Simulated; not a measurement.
# In2Ag (I4/mcm): relaxation for a chemical potential

Wanted: In2Ag (I4/mcm) at rest, in the settings of the defect cells.

Program: an electronic-structure code. Level of theory: plane-wave PAW DFT, r2SCAN; relaxation of a reference phase for chemical potentials; PAW set soft_1. Results are calculated unless marked as measured.

### 1. Starting point

Symmetry: I4/mcm, No. 140, tetragonal system. The conventional cell has a = 6.943 Å, b = 6.943 Å, c = 5.575 Å, α = 90.00°, β = 90.00°, γ = 90.00°. Nearest to In lie 4 Ag at 2.97 Å and 1 In at 3.04 Å. Nearest to Ag lie 2 Ag at 2.79 Å and 8 In at 2.97 Å. Farther neighbours are not listed.

### 2. Reference phase

Lattice and positions are set free, within the symmetry that the program keeps.

Contents of r2scan/input.yaml:

```yaml
crystal:
  lattice:
    - [-3.4714999, 3.4714999, 2.7874013]
    - [3.4714999, -3.4714999, 2.7874013]
    - [3.4714999, 3.4714999, -2.7874013]
  atoms:
    - { symbol: In, position: [0.84543601, 0.65456399, 0.5] }
    - { symbol: In, position: [0.65456399, 0.15456399, 0.80912798] }
    - { symbol: In, position: [0.34543601, 0.84543601, 0.19087202] }
    - { symbol: In, position: [0.15456399, 0.34543601, 0.5] }
    - { symbol: Ag, position: [0.25, 0.25, 0.0] }
    - { symbol: Ag, position: [0.75, 0.75, 0.0] }
basis:
  ecutwfc: 500
  xc_grid: 2
hamiltonian:
  xc: r2scan
  pseudopotentials: { kind: paw, paw: { folder: soft_1 } }
kpoints:
  mp_grid: { grid: [9, 9, 9] }
scf:
  occupations: { method: fermi_dirac, width: 0.05 }
  max_iter: 150
output:
  forces: true
  stress: true
relax:
  f_tol: 0.01
  max_steps: 60
  cell: {}
checkpoint:
  write: "../r2scan.run"
  compress: false
  write_wavefunctions: false
  write_every: 100000
```

The run is started by

```console
dft run input.yaml --threads 4 --pin off --max-ram 6594MiB --backend cpu --events-out ev --progress --plain --runs-dir out
```

Numbers of over 12 decimals in the logs are rounded to 6 here.

What it wrote:

```text
[... repeated set-up lines and file paths are left out, and long positions are rounded to six places ...]
Engine: dft, x86_64-unknown-linux-gnu
Pseudopotentials: kind: paw
Pseudopotential: In, paw, valence charge 13, recommended cutoff 500 eV (meta_gga), soft_1/In.paw
Pseudopotential: Ag, paw, valence charge 19, recommended cutoff 500 eV (meta_gga), soft_1/Ag.paw
Functional definition: r2SCAN
  parameter k0 = 0.174
  parameter k1 = 0.065
  parameter a1 = 4.9479
  exchange = r2scan_x(k0 = k0, k1 = k1, a1 = a1)
  correlation = r2scan_c
Crystal: 6 atoms, lattice volume = 134.367 Å³
Basis set: ecut = 500 eV, 3419 PW (Γ), exchange–correlation on 90×90×90 points (8 copies of the dense FFT grid, shifted against one another)
Bands: 54, of which v1, the nominal top of the filled ones, is band 45 counted from 1 (44 counted from 0)
Symmetry: 16 space group operations
Space group: I4/mcm (ITA 140), of the structure as read, at distance tolerance 5.1e-5 Å
k-points: 75 of 729
Non-local potential: In, projectors of the file, l = 0: 2, l = 1: 2, l = 2: 2, l = 3: 1
Non-local potential: Ag, projectors of the file, l = 0: 3, l = 1: 2, l = 2: 2, l = 3: 1
PAW form: soft (Blöchl's): semilocal exchange-correlation on the pseudo side does not see the compensation charge
PAW frozen core: In, regenerated for the run's functional (the file was generated under x = pbe(κ = 0.804, μ = 0.219515), c = pbe(β = 0.066725))
PAW frozen core: Ag, regenerated for the run's functional (the file was generated under x = pbe(κ = 0.804, μ = 0.219515), c = pbe(β = 0.066725))
PAW one-centre angular grid: In, 590 points (default); XC on 160 Gauss nodes
PAW one-centre angular grid: Ag, 590 points (default); XC on 160 Gauss nodes
Initial density: superposition of atomic densities (chi_scale 0.1, normalization cell, long waves kept (reshape's long-wave potential 0.00 eV rms))
Initial wavefunctions: pseudopotential atomic-orbital guess
Functional: x = r2scan, c = r2scan; τ floored in thin density (d = 2e-4 eV/Å³)
SCF iter   1: F=—  HF=-37657.061776 eV  |F-HF|=—  |Δ(HF+E_count)|=         —  Δρ=6.40e-2  dr2=7.52e0  dr2_τ=1.56e-1  ethr=3.10e-3  ⟨swp⟩=6.4  Hψ=14669  notcnv=0  defer=4
preconditioner: auto → Kerker (q_TF=auto, 2.552 Å⁻¹)  [metal: Δε(μ)=0.023 eV  Ē_g=13.800 eV  σ=0.050 eV  W_gap=0.11  n_scr=34 (ndim 8)  ℏωp=27.6 eV  f_vac=0.000  D(μ)=1.81/eV (n_scr^D=12)]
SCF iter   2: F=—  HF=-37655.668209 eV  |F-HF|=—  |Δ(HF+E_count)|=    1.39e0  Δρ=1.65e-2  dr2=4.34e-1  dr2_τ=5.79e-2  ethr=3.10e-3  ⟨swp⟩=2.3  Hψ=8672  notcnv=0  defer=176
SCF iter   3: F=—  HF=-37655.762523 eV  |F-HF|=—  |Δ(HF+E_count)|=   9.43e-2  Δρ=9.59e-3  dr2=1.41e-1  dr2_τ=3.15e-3  ethr=4.83e-4  ⟨swp⟩=2.1  Hψ=5199  notcnv=0  defer=177
SCF iter   4: F=—  HF=-37655.804873 eV  |F-HF|=—  |Δ(HF+E_count)|=   4.23e-2  Δρ=2.31e-3  dr2=5.93e-3  dr2_τ=1.77e-4  ethr=1.56e-4  ⟨swp⟩=2.7  Hψ=5764  notcnv=0  defer=177
SCF iter   5: F=—  HF=-37655.807579 eV  |F-HF|=—  |Δ(HF+E_count)|=   2.71e-3  Δρ=5.77e-4  dr2=4.90e-4  dr2_τ=1.68e-5  ethr=6.59e-6  ⟨swp⟩=2.0  Hψ=8068  notcnv=0  defer=175
SCF iter   6: F=—  HF=-37655.808029 eV  |F-HF|=—  |Δ(HF+E_count)|=   4.50e-4  Δρ=1.41e-4  dr2=5.39e-5  dr2_τ=1.53e-6  ethr=5.45e-7  ⟨swp⟩=2.2  Hψ=6830  notcnv=0  defer=175
SCF iter   7: F=—  HF=-37655.808122 eV  |F-HF|=—  |Δ(HF+E_count)|=   9.31e-5  Δρ=6.32e-5  dr2=6.33e-6  dr2_τ=9.71e-8  ethr=5.99e-8  ⟨swp⟩=2.0  Hψ=6686  notcnv=0  defer=175
SCF iter   8: F=—  HF=-37655.808129 eV  |F-HF|=—  |Δ(HF+E_count)|=   6.39e-6  Δρ=1.54e-5  dr2=5.07e-7  dr2_τ=1.63e-8  ethr=7.03e-9  ⟨swp⟩=2.0  Hψ=6667  notcnv=0  defer=175
SCF iter   9: F=-37655.808129 eV  HF=-37655.808129 eV  |F-HF|=2.24e-8  |Δ(HF+E_count)|=   9.45e-8  Δρ=5.01e-6  dr2=7.71e-8  dr2_τ=1.69e-9  ethr=1.11e-10  ⟨swp⟩=4.5  Hψ=13951  notcnv=0
SCF 1 converged in 9 iterations: F = -37655.808129 eV  dr2 = 7.71e-8
  greatest PAW one-centre occupation: 1.004 electrons in one spin orbital (limit 2), on the Ag atom at site 5 (counted from 0), in its partial waves of l = 0
relax step   1: F+E_penalty+E_count = -37655.80812868 eV  Δ(F+E_penalty+E_count) = +0.000e0 eV  max|allowed force component| = 2.020e-2 eV/Å  Δτ_max = 0.0000 Å  P = +0.091 GPa  Ω = 134.367 Å³  (9 SCF iters, dr2 threshold 1.00e-7 eV, accepted)
[... the SCF cycles and remarks between the steps are left out from here to the last step ...]
relax step   2: F+E_penalty+E_count = -37655.81580713 eV  Δ(F+E_penalty+E_count) = -7.678e-3 eV  max|allowed force component| = 2.595e-2 eV/Å  Δτ_max = 0.0060 Å  P = -0.015 GPa  Ω = 134.544 Å³  energy of the carried Pulay correction = -3.855e-5 eV  (6 SCF iters, dr2 threshold 6.00e-7 eV, accepted)
relax step   3: F+E_penalty+E_count = -37655.81652084 eV  Δ(F+E_penalty+E_count) = -7.137e-4 eV  max|allowed force component| = 2.936e-3 eV/Å  Δτ_max = 0.0075 Å  P = +0.029 GPa  Ω = 134.466 Å³  energy of the carried Pulay correction = -2.155e-5 eV  (7 SCF iters, dr2 threshold 4.21e-8 eV, accepted)
Initial wavefunctions: pseudopotential atomic-orbital guess (no wavefunctions were taken with the density)
iter 1 solved again at ethr=4.24e-8 eV; its pass at ethr=3.10e-3 eV (dr2=3.82e-5 eV) is discarded
SCF iter   1: F=—  HF=-37655.814845 eV  |F-HF|=—  |Δ(HF+E_count)|=         —  Δρ=2.87e-4  dr2=2.21e-6  dr2_τ=9.75e-7  ethr=4.24e-8  ⟨swp⟩=3.0  Hψ=26109  notcnv=0
SCF iter   2: F=—  HF=-37655.816102 eV  |F-HF|=—  |Δ(HF+E_count)|=   1.26e-3  Δρ=1.45e-4  dr2=5.23e-7  dr2_τ=6.40e-6  ethr=2.46e-9  ⟨swp⟩=2.0  Hψ=6853  notcnv=0
SCF iter   3: F=—  HF=-37655.816585 eV  |F-HF|=—  |Δ(HF+E_count)|=   4.84e-4  Δρ=5.75e-6  dr2=1.14e-8  dr2_τ=6.27e-9  ethr=5.81e-10  ⟨swp⟩=2.0  Hψ=6862  notcnv=0
SCF iter   4: F=—  HF=-37655.816586 eV  |F-HF|=—  |Δ(HF+E_count)|=   5.75e-7  Δρ=1.51e-6  dr2=3.71e-9  dr2_τ=7.67e-11  ethr=1.27e-11  ⟨swp⟩=2.0  Hψ=6864  notcnv=0
SCF iter   5: F=—  HF=-37655.816586 eV  |F-HF|=—  |Δ(HF+E_count)|=   7.20e-9  Δρ=7.52e-7  dr2=9.62e-10  dr2_τ=1.73e-11  ethr=4.12e-12  ⟨swp⟩=2.0  Hψ=6770  notcnv=0
SCF iter   6: F=—  HF=-37655.816586 eV  |F-HF|=—  |Δ(HF+E_count)|=   1.45e-9  Δρ=4.17e-7  dr2=2.43e-10  dr2_τ=8.28e-12  ethr=1.07e-12  ⟨swp⟩=2.1  Hψ=6747  notcnv=0
SCF iter   7: F=-37655.816586 eV  HF=-37655.816586 eV  |F-HF|=2.18e-11  |Δ(HF+E_count)|=  2.62e-10  Δρ=9.96e-8  dr2=1.46e-11  dr2_τ=3.57e-13  ethr=1.00e-12  ⟨swp⟩=3.0  Hψ=15840  notcnv=0
SCF 4 converged in 7 iterations: F = -37655.816586 eV  dr2 = 1.46e-11
relax step   4: F+E_penalty+E_count = -37655.81658575 eV  Δ(F+E_penalty+E_count) = -6.491e-5 eV  max|allowed force component| = 2.906e-3 eV/Å  Δτ_max = 0.0000 Å  P = +0.029 GPa  Ω = 134.466 Å³  stress off target by 3.62e-2 GPa  SCF on the basis re-selected at this cell (its energy is not comparable with the rows above)  (7 SCF iters)
basis re-selected at this cell: Δ(F+E_penalty+E_count) = -6.491e-5 eV, ΔP = +0.000 GPa vs the last step (what re-selecting the basis moved, of the pressure what is left beyond the Pulay correction that the steps carried, after the strain that the cell walked [...]
SCF converged after 7 iterations
Free energy (F): -37655.816586 eV
Harris-Foulkes:  -37655.816586 eV  (|F-HF|=2.18e-11)
Internal energy: -37655.801258 eV  (E = F + TS)
E sigma→0 (E₀):  -37655.808922 eV
Entropy (-TS):   -0.015328 eV (-2.555 meV/atom)
Fermi energy:    12.501885 eV
--- Per-component energies (eV) ---
  E_band       = -719.583816
  E_kinetic    = 1803.950964
  E_local      = -9545.621510  (includes V_loc(G=0)·N_el)
  E_nonlocal   = 1372.289671
  E_hartree    = 4296.502497
  E_xc         = -831.081217
  E_vxc        = -828.562436  (∫ρ·V_xc dr)
  E_paw        = -24887.297270  (= ΣΔE_a)
  E_vpaw       = -2174.689396  (= ΣTr[D̂ρ^β])
  E_aug_tail   = -0.000052  (compensation charges beyond the density's cutoff)
  E_vtau       = 60.043790  (kinetic-family band-sum trace: ∫τ·v_τ [+ j·A + Jᵃ·Aᵃ] dr)
  E_ewald      = -9867.387928
  E_core_change = 2.843587  (= ΣΔE_core)
  E_smearing   = -0.015328  (= −TS)
  E_closure    = -0.000000  (closes the sum)
  Σ components = -37655.816586   (vs F -37655.816586, Δ=0.00e0)
--- Forces (eV/Å), atoms counted from 1 ---
  atom   1  In     0.00290596    -0.00290596    -0.00000000
  atom   2  In     0.00290596     0.00290596     0.00000000
  atom   3  In    -0.00290596    -0.00290596    -0.00000000
  atom   4  In    -0.00290596     0.00290596     0.00000000
  atom   5  Ag    -0.00000000    -0.00000000     0.00000000
  atom   6  Ag     0.00000000     0.00000000     0.00000000
  max |Σ_I F_I| component: 2.88e-17 eV/Å
--- Stress (GPa, compression-positive) ---
        0.036217       0.000000       0.000000
        0.000000       0.036217       0.000000
        0.000000       0.000000       0.014521
  P = ⅓ Tr σ = 0.0290 GPa (0.290 kbar)
--- Relaxed structure (3 steps of the walk, 3 accepted, 1 SCFs on fresh bases) ---
  F+E_penalty+E_count = -37655.81658575 eV   max|allowed force component| = 2.906e-3 eV/Å   (the final SCF, on the basis selected at the relaxed cell)
  cell:  # Å, volume = 134.4663 Å³
    - [-3.447490, 3.447490, 2.828442]
    - [3.447490, -3.447490, 2.828442]
    - [3.447490, 3.447490, -2.828442]
  atoms:
    - { symbol: In, position: [0.845285, 0.654715, 0.5] }
    - { symbol: In, position: [0.654715, 0.154715, 0.809430] }
    - { symbol: In, position: [0.345285, 0.845285, 0.190570] }
    - { symbol: In, position: [0.154715, 0.345285, 0.5] }
    - { symbol: Ag, position: [0.250000, 0.250000, 0] }
    - { symbol: Ag, position: [0.75, 0.75, 0] }
```

The job ended after 38 s (4 threads of Intel Xeon Platinum 8488C (Sapphire Rapids), shared host; peak memory 0.99 GiB).

Step by step:

```csv
step,energy less that of the first step (eV),largest force component (eV/Å),pressure (GPa),volume (Å³)
1,0.0000,0.0202,0.09,134.37
2,-0.0077,0.0259,-0.02,134.54
3,-0.0084,0.0029,0.03,134.47
4*,-0.0085,0.0029,0.03,134.47
```

Relaxation steps marked * repeat the geometry before them on a plane-wave basis chosen anew for their cell, so energy and pressure can jump there.

Forces are held to the 16 operations that the run works with; a distortion that breaks them can't arise in this run.

```csv
"conventional cell, symmetrised",before,after,change
a (Å),6.943,6.895,-0.7 %
b (Å),6.943,6.895,-0.7 %
c (Å),5.575,5.657,+1.5 %
volume (Å³/atom),22.39,22.41,+0.1 %
```

Final coordinates:

```xyz
6
Lattice="-3.4475 3.4475 2.8284 3.4475 -3.4475 2.8284 3.4475 3.4475 -2.8284" Properties=species:S:1:pos:R:3 pbc="T T T"
In    1.0668    2.3807    2.8284
In    1.0668    4.5142    0.0000
In    2.3807   -1.0668    2.8284
In    2.3807    1.0668    0.0000
Ag    0.0000    0.0000    1.4142
Ag    0.0000    0.0000    4.2427
```

Numbers from this step:

```
energy per atom on the program's zero : -6275.9682 eV
```

The relaxation ends with a largest force component of 0.0029 eV/Å and a pressure of 0.03 GPa.

### 3. What came out

```json
{"formation energy from In (body-centred tetragonal) and Ag (fcc)": "-0.044 eV/atom", "volume per atom, start and end": "22.39 and 22.41 Å³", "cell vectors at the end, lengths": "5.637, 5.637, 5.637 Å"}
```

**Reading.** The cell grew by 0.1 % in volume. The energy per atom is on the program's own zero and has a meaning only in differences between runs alike.

[Logs are printed without paths, hosts, clocks, repeated set-up lines and the standing remarks that a program may print on its own settings, such as how far it seeks lower states.]

[Elemental Th, Pa, Ac and Ra were run at their measured lattice, without relaxation.]

[Hosts, paths, dates, database ids (printed as entryN), source tags and the programs' standing remarks are cut or masked in the printed files.]
